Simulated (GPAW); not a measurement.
# HfS2: optical spectrum from first principles, part 2 of 2

Wanted: where HfS2 starts to absorb, how strongly, and its refractive index.

GPAW 26.7.0; DFT, PBE, plane-wave PAW (GPAW data sets), scalar-relativistic, RPA, optical limit.

So far. Step 2 (Ground state): There is a gap, 1.24 eV on this mesh (points off the mesh can give less), so no carriers' term is needed.

## Step 4: Dielectric function, RPA

Local fields let the induced charge screen the field inside the cell, which as a rule lowers ε, most along directions where the density is uneven.

This step: DFT, PBE, plane-wave PAW (GPAW data sets), scalar-relativistic, RPA, optical limit (GPAW 26.7.0).

File df.py:

```python
from gpaw.response.df import DielectricFunction

df = DielectricFunction('full.gpw', frequencies={'type': 'nonlinear', 'domega0': 0.03, 'omega2': 8},
                        ecut=60,
                        eta=0.1,
                        nbands=46,
                        txt='df.txt')
for direction in ['x', 'z']:
    df.get_dielectric_function(xc='RPA', direction=direction, filename=f'df_{direction}.csv')
```

Command:

```bash
OMP_NUM_THREADS=1 python df.py
```

Output:

```text
Using integrator: PointIntegrator
NonLinearFrequencyDescriptor(from 0.000 to 93.938 eV, 535 points)
Nonperiodic BCs:  [False False False]
Using integrator: PointIntegrator
NonLinearFrequencyDescriptor(from 0.000 to 93.938 eV, 535 points)
Nonperiodic BCs:  [False False False]

Calculating chi0 body with:
    Ground state adapter containing:
    Number of spins: 1
    Number of kpoints: 500
    Number of irreducible kpoints: 58
    Number of completely occupied states: 12
    Number of partially occupied states: 12

    Linear response parametrization:
    q_c: [0.0, 0.0, 0.0]
    Number of frequency points: 535
    Planewave cutoff: 60.0
    Number of bands: 46
    Number of planewaves: 67
    Broadening (eta): 0.1

Integrating chi0 body.

Symmetries of q_c:
    Direct symmetries (Uq -> q): 12
    Indirect symmetries (TUq -> q): 0
In total 12 allowed symmetries.

58 groups of equivalent kpoints. 88.4% reduction.

Integral kind: spectral function

Calculating chi0 optical extensions with:
    Ground state adapter containing:
    Number of spins: 1
    Number of kpoints: 500
    Number of irreducible kpoints: 58
    Number of completely occupied states: 12
    Number of partially occupied states: 12

    Linear response parametrization:
    Number of frequency points: 535
    Planewave cutoff: 60.0
    Number of bands: 46
    Number of planewaves: 67
    Broadening (eta): 0.1
Integrating chi0 head and wings.

Symmetries of q_c:
    Direct symmetries (Uq -> q): 12
    Indirect symmetries (TUq -> q): 0
In total 12 allowed symmetries.

58 groups of equivalent kpoints. 88.4% reduction.

Integral kind: spectral function wings
```

Elapsed: 12 s, on 1 thread of Arm Neoverse V2, shared host; peak memory 0.34 GiB.

This step gave:

- electronic dielectric constant ε∞, mean over x, y and z (by symmetry where fewer were run): 7.138
- main peak of Im epsilon, first axis: 2.608 eV

Some rows of df_x.csv (energy; Re and Im without local fields; Re and Im with them):

```text
0.000000, 9.667123, -0.000000, 8.703017, -0.000000
0.555532, 9.919771, 0.095860, 8.917319, 0.081169
1.143969, 10.935000, 0.279986, 9.772047, 0.234174
1.768324, 14.466620, 1.263213, 12.670194, 1.010961
2.431988, 13.708007, 19.172133, 13.632510, 15.354862
3.138794, 4.625115, 8.790166, 5.075750, 7.239111
3.893091, 2.997175, 2.631143, 2.589672, 2.651963
4.699832, 5.375486, 3.854787, 4.699680, 3.432613
5.564682, 4.706720, 8.771807, 4.713535, 7.474774
6.494155, 0.943085, 8.151246, 1.478846, 7.658983
7.495775, -1.323216, 4.855525, -1.307806, 4.997762
8.578281, -0.256780, 4.441585, -0.349735, 4.119398
9.751884, -0.742392, 3.724347, -0.856367, 3.238534
11.028587, -1.203046, 1.850202, -1.311788, 1.463428
12.422601, -0.334090, 2.011690, -0.089237, 1.183176
13.950874, -0.852001, 1.792752, -0.024069, 1.481310
15.633783, -0.844332, 0.927087, -0.182505, 1.171816
17.496047, -0.403573, 0.353719, 0.007210, 0.801111
19.567954, 0.068488, 0.212884, 0.153190, 0.502738
```

The Im ε has structure finer than the step of the table below, so its rows give means over 1 eV, whole bins alone (the curve runs from 0 to 21.9 eV). Peaks (eV: height): E ∥ x 2.6: 17.4, 3.4: 8.82, 6.3: 8.59; E ∥ z 2.5: 1.96, 3.5: 1.83, 6.0: 2.23, 9.8: 5.60, 14.0: 2.24.

Values under the direct gap are tails of Lorentzian lines. Table of Im ε by photon energy; means over each step:

```
photon energy (eV)  E ∥ x   E ∥ z
                 1  0.209  0.0373
                 2   5.13   0.740
                 3   9.71    1.30
                 4   3.45    1.14
                 5   4.69    1.29
                 6   7.50    1.76
                 7   6.80    2.11
                 8   4.32    3.50
                 9   3.62    3.93
                10   2.94    4.91
                11   1.63    3.90
                12   1.20    2.12
                13   1.29    1.62
                14   1.35    2.05
                15   1.22    1.71
                16   1.03    1.45
                17  0.792    1.20
                18  0.677    1.00
                19  0.528   0.745
                20  0.451   0.537
                21  0.397   0.391
```

The Re ε by photon energy:

```
photon energy (eV)    E ∥ x    E ∥ z
               0.0     8.70     4.01
               0.5     8.88     4.04
               1.0     9.48     4.15
               1.5     10.9     4.41
               2.0     15.2     4.96
               2.5     10.8     4.43
               3.0     3.63     3.52
               3.5   -0.227     3.58
               4.0     3.25     3.45
               4.5     4.48     3.71
               5.0     6.20     4.39
               5.5     5.32     3.96
               6.0     3.41     3.99
               6.5     1.48     4.00
               7.0  0.00420     4.07
               7.5    -1.30     4.52
               8.0   -0.738     3.95
               8.5   -0.373     3.10
               9.0   -0.926     3.27
               9.5   -0.749     3.13
              10.0    -1.43     1.02
              10.5    -1.17    0.530
              11.0    -1.34   -0.316
              11.5   -0.519   -0.738
              12.0   -0.354   -0.654
              12.5  -0.0317   0.0567
              13.0   0.0341   0.0884
              13.5    0.121    0.742
              14.0  -0.0715    0.353
              14.5   0.0687   0.0128
              15.0   0.0592    0.212
              15.5   -0.117   0.0570
              16.0  -0.0682  -0.0944
              16.5   -0.159  -0.0991
              17.0  -0.0334  -0.0699
              17.5  0.00475  -0.0882
              18.0   0.0560   -0.129
              18.5  -0.0110   -0.145
              19.0    0.107  -0.0620
              19.5    0.147  -0.0653
              20.0    0.157  -0.0375
              20.5    0.233   0.0884
              21.0    0.241    0.105
              21.5    0.270    0.199
```

The loss function −Im 1/ε at q → 0 has structure finer than the step of the table below, so its rows give means over 1 eV, whole bins alone (the curve runs from 0 to 21.9 eV). Peaks (eV: height): E ∥ x 17.9: 1.64, 19.9: 2.05; E ∥ z 21.1: 2.53.

Values under the direct gap are tails of Lorentzian lines. Table of loss function −Im 1/ε at q → 0 by energy loss; means over each step:

```
energy loss (eV)    E ∥ x    E ∥ z
               1  0.00215  0.00209
               2   0.0161   0.0311
               3   0.0998   0.0769
               4    0.165   0.0801
               5   0.0887   0.0692
               6    0.110   0.0992
               7    0.146   0.0918
               8    0.226    0.129
               9    0.266    0.153
              10    0.294    0.189
              11    0.430    0.251
              12    0.793    0.467
              13    0.772    0.593
              14    0.745    0.464
              15    0.819    0.583
              16    0.959    0.690
              17     1.25    0.834
              18     1.48    0.986
              19     1.81     1.33
              20     1.92     1.87
              21     1.77     2.30
```

Refractive index n and extinction k against photon energy:

```
photon energy (eV)  n, E ∥ x  k, E ∥ x  n, E ∥ z  k, E ∥ z
                 0      2.95         0      2.00         0
                 2      3.92     0.440      2.23     0.187
                 4      1.93     0.680      1.87     0.217
                 6      2.38      1.51      2.06     0.524
                 8      1.32      1.58      2.16     0.844
                10     0.970      1.54      1.79      1.48
                12     0.679     0.903     0.876      1.19
                14     0.835     0.877      1.14     0.974
                16     0.667     0.716     0.788     0.846
                18     0.580     0.530     0.637     0.731
                20     0.555     0.389     0.496     0.532
```

The Im ε, E ∥ x has structure finer than the step of the table below, so its rows give means over 1 eV, whole bins alone (the curve runs from 0 to 21.9 eV). Peaks (eV: height): without local fields 2.5: 19.8, 3.2: 9.37, 6.3: 9.30; with local fields 2.6: 17.4, 3.4: 8.82, 6.3: 8.59.

Values under the direct gap are tails of Lorentzian lines. The Im ε, E ∥ x by photon energy; means over each step:

```
photon energy (eV)  without local fields  with local fields
                 1                 0.251              0.209
                 2                  6.55               5.13
                 3                  10.6               9.71
                 4                  3.45               3.45
                 5                  5.50               4.69
                 6                  8.48               7.50
                 7                  6.90               6.80
                 8                  4.43               4.32
                 9                  3.88               3.62
                10                  3.36               2.94
                11                  2.06               1.63
                12                  1.98               1.20
                13                  2.04               1.29
                14                  1.71               1.35
                15                  1.32               1.22
                16                 0.807               1.03
                17                 0.496              0.792
                18                 0.287              0.677
                19                 0.234              0.528
                20                 0.185              0.451
                21                 0.154              0.397
```

Optical constants at common wavelengths, from n + ik = √ε:

```
wavelength (nm)   n x    k x  R (%) x   1/α x   n z    k z  R (%) z   1/α z
           1550  3.03  0.021     25.4  5.8 µm  2.02  0.006     11.5   21 µm
            800  3.34  0.079     29.1  806 nm  2.11  0.023     12.7  2.8 µm
            633  3.86  0.346     35.0  146 nm  2.24  0.153     14.8  330 nm
            532  4.34  1.291     42.5   33 nm  2.20  0.284     14.7  149 nm
            308  1.96  0.666     14.9   37 nm  1.89  0.204     10.0  120 nm
            248  2.64  0.865     24.5   23 nm  2.12  0.324     13.8   61 nm
            193  2.19  1.816     35.0  8.5 nm  2.01  0.389     12.7   39 nm
```

Below the direct gap, k and the depth come from the tails of the Lorentzian lines, not from transitions.

Rows near the edge hang on the gap, which this functional as a rule makes too small, and phonon-assisted absorption is left out.

## Step 5: Outcome

| Item | Value |
| --- | --- |
| electronic dielectric constant ε∞, mean over x, y and z (by symmetry where fewer were run) (RPA) | 7.14 |
| main peak of Im epsilon, first axis | 2.61 eV |

**Reading.** At this level (PBE, RPA) HfS2 has a mean ε∞ = 7.14 and n = 3.03 at 1550 nm (E ∥ x), and Im ε peaks at 2.6 eV (E ∥ x). On the mesh the gap is 1.21 eV and the least direct gap 1.96 eV, so on this mesh the band edges lie at different points. Local fields change the static value along x from 9.67 to 8.70 (-10 %). Distinct maxima of Im ε, read by a parabola through the highest points, lie at 2.61 eV (17), 3.42 eV (8.8), 5.58 eV (7.5) and 6.31 eV (8.6) for E ∥ x. The static values by axis are 8.70 (x), 4.01 (z). Excitons and phonon-assisted transitions are missing; PBE gaps are as a rule too small, which pulls the onset down and ε∞ up. Spin-orbit coupling is left out although heavy atoms are present. The sum runs over mesh points, so small or evenly spaced maxima can still be ripples of the mesh. The mesh misses the corner K of the hexagonal zone, so gaps read from it can be too wide where band edges lie there. In this version of GPAW the matrix elements of the optical limit are incomplete, which can lower ε − 1 by up to a tenth where first-row anions or d states rule, and shift it by more in d metals.

[Machine, clock and banner lines and Python warnings are left out of the logs.]

[Logs are printed without paths, hosts, clocks, repeated set-up lines and the standing remarks that a program may print on its own settings, such as how far it seeks lower states.]

[Hosts, paths, dates, database ids (printed as entryN), source tags and the programs' standing remarks are cut or masked in the printed files.]
